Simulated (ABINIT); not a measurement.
**A GW chain in ABINIT: AlP (F-43m)**

How does a plane-wave GW calculation on AlP (F-43m) run from the first input to the gap?

Calculated with ABINIT 10.8.3; PBE and many-body steps on it, plane waves.

This is a report of a sequence of runs, with most program output left out.

The database entry behind the starting cell differs from later determinations by our own check (0.1 to 0.3 % short, probably kX units), so it need not match the best structure at ambient conditions.

## (1) Set-up

The structure is cubic, space group F-43m (No. 216). Conventional cell: a = 5.451 Å, b = 5.451 Å, c = 5.451 Å, α = 90.00°, β = 90.00°, γ = 90.00°. Al has 4 P at 2.36 Å nearest. Nearest to P lie 4 Al at 2.36 Å. Farther neighbours are not listed.

The cell and positions come from the Crystallography Open Database and are kept as given unless a step says otherwise.

## (2) Ground state

This step: ABINIT 10.8.3; DFT, PBE, plane waves, norm-conserving pseudopotentials.

The ground-state density comes first.

Input file run.abi:

```
acell 3*1.0 Angstrom
rprim 
  -0.000000000000 2.725500000000 2.725500000000
  2.725500000000 -0.000000000000 2.725500000000
  2.725500000000 2.725500000000 -0.000000000000
ntypat 2
znucl 13 15
natom 2
typat 1 2
xred 
  0.000000000000 0.000000000000 0.000000000000
  0.250000000000 0.250000000000 0.250000000000
pp_dirpath "pseudos"
pseudos "Al.upf, P.upf"
ecut 18
ngkpt 6 6 6
nshiftk 1
shiftk 0 0 0
kptopt 1
chksymbreak 0
nband 9
occopt 1
tolvrs 1e-10
nstep 60
prtwf 0
optforces 0
optstress 0
indata_prefix "in"
outdata_prefix "out"
tmpdata_prefix "tmp"
```

Started as:

```bash
$ OMP_NUM_THREADS=1 mpirun -n 4 abinit run.abi > log
```

The job ended after 2.7 s (4 MPI ranks of Arm Neoverse V2, shared host; peak memory 0.07 GiB).

This step gave:

```yaml
total_energy: -252.7414 eV
gap: 1.564 eV
k_of_the_valence_top: 0, 0, 0
k_of_the_conduction_bottom: 0.5, 0.5, 0
least_direct_gap: 3.325 eV
```

The gap is indirect, with the least direct gap 1.76 eV higher.

## (3) Bands along the symmetry lines

The cheap functional maps the bands first; the places of the edges decide which points the dearer methods must see.

Input file run.abi:

```
acell 3*1.0 Angstrom
rprim 
  -0.000000000000 2.725500000000 2.725500000000
  2.725500000000 -0.000000000000 2.725500000000
  2.725500000000 2.725500000000 -0.000000000000
ntypat 2
znucl 13 15
natom 2
typat 1 2
xred 
  0.000000000000 0.000000000000 0.000000000000
  0.250000000000 0.250000000000 0.250000000000
pp_dirpath "pseudos"
pseudos "Al.upf, P.upf"
ecut 18
iscf -2
irdden 1
kptopt 0
nkpt 50
kpt 
  0.00000000 0.00000000 0.00000000
  -0.06250000 -0.06250000 0.00000000
  -0.12500000 -0.12500000 0.00000000
  -0.18750000 -0.18750000 0.00000000
  -0.25000000 -0.25000000 0.00000000
  -0.31250000 -0.31250000 0.00000000
  -0.37500000 -0.37500000 0.00000000
  -0.43750000 -0.43750000 0.00000000
  -0.50000000 -0.50000000 0.00000000
  -0.48437500 -0.48437500 0.03125000
  -0.46875000 -0.46875000 0.06250000
  -0.45312500 -0.45312500 0.09375000
  -0.43750000 -0.43750000 0.12500000
  -0.42187500 -0.42187500 0.15625000
  -0.40625000 -0.40625000 0.18750000
  -0.39062500 -0.39062500 0.21875000
  -0.37500000 -0.37500000 0.25000000
  -0.37500000 0.00000000 0.37500000
  -0.32812500 0.00000000 0.32812500
  -0.28125000 0.00000000 0.28125000
  -0.23437500 0.00000000 0.23437500
  -0.18750000 0.00000000 0.18750000
  -0.14062500 0.00000000 0.14062500
  -0.09375000 0.00000000 0.09375000
  -0.04687500 0.00000000 0.04687500
  0.00000000 0.00000000 0.00000000
  0.00000000 0.00000000 0.06250000
  0.00000000 0.00000000 0.12500000
  0.00000000 0.00000000 0.18750000
  0.00000000 0.00000000 0.25000000
  0.00000000 0.00000000 0.31250000
  0.00000000 0.00000000 0.37500000
  0.00000000 0.00000000 0.43750000
  0.00000000 0.00000000 0.50000000
  -0.06250000 -0.03125000 0.46875000
  -0.12500000 -0.06250000 0.43750000
  -0.18750000 -0.09375000 0.40625000
  -0.25000000 -0.12500000 0.37500000
  -0.31250000 -0.15625000 0.34375000
  -0.37500000 -0.18750000 0.31250000
  -0.43750000 -0.21875000 0.28125000
  -0.50000000 -0.25000000 0.25000000
  -0.50000000 -0.28125000 0.21875000
  -0.50000000 -0.31250000 0.18750000
  -0.50000000 -0.34375000 0.15625000
  -0.50000000 -0.37500000 0.12500000
  -0.50000000 -0.40625000 0.09375000
  -0.50000000 -0.43750000 0.06250000
  -0.50000000 -0.46875000 0.03125000
  -0.50000000 -0.50000000 0.00000000
istwfk *1
nband 11
nbdbuf 2
tolwfr 1e-08
nstep 40
prtwf 0
prtvol 0
indata_prefix "in"
outdata_prefix "out"
tmpdata_prefix "tmp"
```

Wall time 3.6 s (4 MPI ranks); peak memory 0.24 GiB.

This step gave:

```
gap                        : 1.564 eV
k of the valence top       : 0, 0, 0
k of the conduction bottom : -0.5, -0.5, 0
least direct gap           : 3.325 eV
```

The gap is 1.564 eV, as in the run before at this level.

The electronic bands at the labelled points (eV, zero at the top of the highest filled band; v1 is the highest filled band, c1 the lowest empty one):

```tsv
point	v4	v3	v2	v1	c1	c2	c3	c4
Γ	-11.54	0.00	0.00	0.00	3.33	4.56	4.56	4.56
halfway	-10.65	-2.89	-1.30	-1.30	2.86	4.09	7.09	7.09
X	-9.18	-5.33	-2.12	-2.12	1.56	2.47	11.10	11.10
halfway	-9.17	-5.24	-2.69	-2.02	1.94	3.20	9.98	10.33
U	-9.21	-5.04	-3.44	-1.74	2.43	5.12	8.47	8.76
jump to K	-9.21	-5.04	-3.44	-1.74	2.43	5.12	8.47	8.76
halfway	-10.57	-3.44	-1.95	-0.42	4.31	5.27	5.50	6.21
Γ	-11.54	0.00	0.00	0.00	3.33	4.56	4.56	4.56
halfway	-10.88	-3.19	-0.44	-0.44	3.34	5.15	5.15	6.96
L	-9.85	-5.55	-0.77	-0.77	2.83	4.82	4.82	8.28
halfway	-9.53	-5.19	-2.61	-1.49	3.95	4.54	6.90	7.72
W	-9.13	-4.93	-3.19	-2.83	4.32	5.96	6.15	6.39
halfway	-9.16	-5.16	-2.67	-2.52	2.65	3.59	8.67	9.04
X	-9.18	-5.33	-2.12	-2.12	1.56	2.47	11.10	11.10
```

## (4) Empty states on the mesh, 4×4×4 mesh, 118 bands

The sums over transitions need many empty states on a uniform mesh; this step solves for them.

Input file run.abi:

```
acell 3*1.0 Angstrom
rprim 
  -0.000000000000 2.725500000000 2.725500000000
  2.725500000000 -0.000000000000 2.725500000000
  2.725500000000 2.725500000000 -0.000000000000
ntypat 2
znucl 13 15
natom 2
typat 1 2
xred 
  0.000000000000 0.000000000000 0.000000000000
  0.250000000000 0.250000000000 0.250000000000
pp_dirpath "pseudos"
pseudos "Al.upf, P.upf"
ecut 18
ngkpt 4 4 4
nshiftk 1
shiftk 0 0 0
kptopt 1
chksymbreak 0
irdden 1
istwfk *1
nband 118
prtvol 0
optdriver 6
gwr_task "HDIAGO"
paral_kgb 0
occopt 1
indata_prefix "in"
outdata_prefix "out"
tmpdata_prefix "tmp"
```

The job ended after 3.7 s (4 MPI ranks; peak memory 0.39 GiB).

Numbers from this step:

```yaml
gap: 1.564 eV
k_of_the_valence_top: 0, 0, 0
k_of_the_conduction_bottom: 0.5, 0.5, 0
least_direct_gap: 3.325 eV
k_points_computed: 8
lowest_point_of_the_top_converged_band_above_the_valence_top: 94.5968 eV
```

On this mesh the gap is 1.564 eV.

## (5) Screening, 4×4×4 mesh, 110 bands, screening to 130.6 eV

The RPA dielectric matrix is built and inverted for each q.

This step: RPA screening on PBE, plane waves, norm-conserving pseudopotentials.

Changes to run.abi since step 4:

```diff
@@ -20,10 +20,11 @@
 chksymbreak 0
-irdden 1
 istwfk *1
-nband 118
-prtvol 0
-optdriver 6
-gwr_task "HDIAGO"
-paral_kgb 0
 occopt 1
+irdwfk 1
+optdriver 3
+nband 110
+ecuteps 4.8
+inclvkb 2
+awtr 1
+symchi 1
 indata_prefix "in"
```

It took 6 s on 4 MPI ranks; peak memory 0.48 GiB; 23 s of CPU time.

This step gave:

```yaml
eps_infinity_with_local_fields_on_this_mesh_along_the_program_s_q_direction: 10.70
the_same_without_local_fields: 12.19
plasma_frequency: 16.51 eV
plane_waves_in_the_screening_matrix: 137
```

Local fields lower ε∞ by 12 %. On a Γ-centred mesh this coarse the value itself is usually too large, while a short band sum pulls it down.

## (6) Self-energy, 4×4×4 mesh, 110 bands, screening to 130.6 eV

The self-energy is evaluated for the states that the input lists, and the levels follow from it, in one-shot runs by the linearised quasiparticle equation.

This step: G0W0 on PBE, plane waves, norm-conserving pseudopotentials.

Changes to run.abi since step 5:

```diff
@@ -23,8 +23,17 @@
 irdwfk 1
-optdriver 3
+optdriver 4
 nband 110
+gwcalctyp 0
+ecutsigx 18
+symsigma 1
+nkptgw 2
+kptgw 
+  0.0000000000 0.0000000000 0.0000000000
+  0.5000000000 0.5000000000 0.0000000000
+bdgw 
+  2 8
+  3 6
 ecuteps 4.8
-inclvkb 2
-awtr 1
-symchi 1
+irdscr 1
+ppmodel 1
 indata_prefix "in"
```

Elapsed: 4.3 s, on 4 MPI ranks; peak memory 0.49 GiB.

Numbers from this step:

| Property | Result |
| --- | --- |
| G0W0 gap on the points computed | 2.308 eV |
| starting gap on the mesh | 1.564 eV |
| k of the valence top | 0, 0, 0 |
| k of the conduction bottom | 0.5, 0.5, 0 |
| Z at the valence top | 0.766 |
| Z at the conduction bottom | 0.795 |
| least direct G0W0 gap on the computed points | 4.222 eV |

The gap on the mesh goes from 1.56 eV to 2.31 eV, a correction of +0.74 eV.

Limits: finite bands, cutoff and mesh; coarse k mesh. v1 is the top filled band, c1 the lowest empty one. The levels before and after the correction (eV, zero at the valence-band top of each column):

```tsv
	conduction bottom	valence top
Kohn-Sham	1.56	0.00
G0W0	2.31	0.00
```

```tsv
	level	energy (eV)
Kohn-Sham	Γ v3-v1	0.000
Kohn-Sham	Γ c1	3.325
Kohn-Sham	Γ c2-c4	4.565
Kohn-Sham	(0.5 0.5 0) v2-v1	-2.116
Kohn-Sham	(0.5 0.5 0) c1	1.564
Kohn-Sham	(0.5 0.5 0) c2	2.468
G0W0	Γ v3-v1	0.000
G0W0	Γ c1	4.222
G0W0	Γ c2-c4	5.495
G0W0	(0.5 0.5 0) v2-v1	-2.234
G0W0	(0.5 0.5 0) c1	2.308
G0W0	(0.5 0.5 0) c2	3.346
```

## (7) Where the time went

Times are wall times on 4 MPI ranks of Arm Neoverse V2, shared host, good to a factor of about two.

```tsv
step	time	share	memory (GiB)
ground state	2.7 s	13 %	0.07
bands along the symmetry lines	3.6 s	18 %	0.24
empty states on the mesh	3.7 s	18 %	0.39
screening	6 s	29 %	0.48
self-energy	4.3 s	21 %	0.49
```

## (8) Results

- PBE gap: 1.56 eV, indirect
- G0W0 gap on the mesh: 2.31 eV
- GW settings: 4×4×4 mesh, 110 bands, screening to 130.6 eV, Godby-Needs plasmon pole
- known limits: not at the basis limit; coarse k mesh

G0W0 moves the gap on the mesh from 1.56 eV to 2.31 eV (+0.74 eV), with Z of 0.77 and 0.80 at the edges. Local fields lower the RPA ε∞ on this mesh from 12.19 to 10.70; a Γ-centred mesh this coarse tends to raise both, most where the direct gap is narrow, while a short band sum lowers them. Only 2 of the mesh's irreducible points were corrected, so a valley elsewhere could overtake. Bands and cutoff are finite, so the gap is not at the basis limit. The miss can reach some tenths of an eV and take either sign; the mesh is an error of its own. In the G0W0 run levels were corrected at 2 k points alone, so a gap called «on the mesh» is the least over those, and an edge elsewhere would be missed. The 4×4×4 mesh is coarse for this cell, which bears on the long-range parts of exchange and screening.

[Paths, hosts, dates, memory and timing lines, banners, echoed tables and standing remarks are left out of the program output.]

[Logs are printed without paths, hosts, clocks, repeated set-up lines and the standing remarks that a program may print on its own settings, such as how far it seeks lower states.]

[Runs of the session that timed out or met a known fault of the program may be left out.]

[Hosts, paths, dates, database ids (printed as entryN), source tags and the programs' standing remarks are cut or masked in the printed files.]

[G0W0 gaps are taken among the corrected bands and points alone; a level outside them can change the order at an edge.]

[Where the unnamed code stands beside ABINIT at settings called matched, ABINIT's density can come from a denser mesh and the files from another edition; pairs whose starting gaps differed by over 0.03 eV were left out, so agreement reads better than it is.]
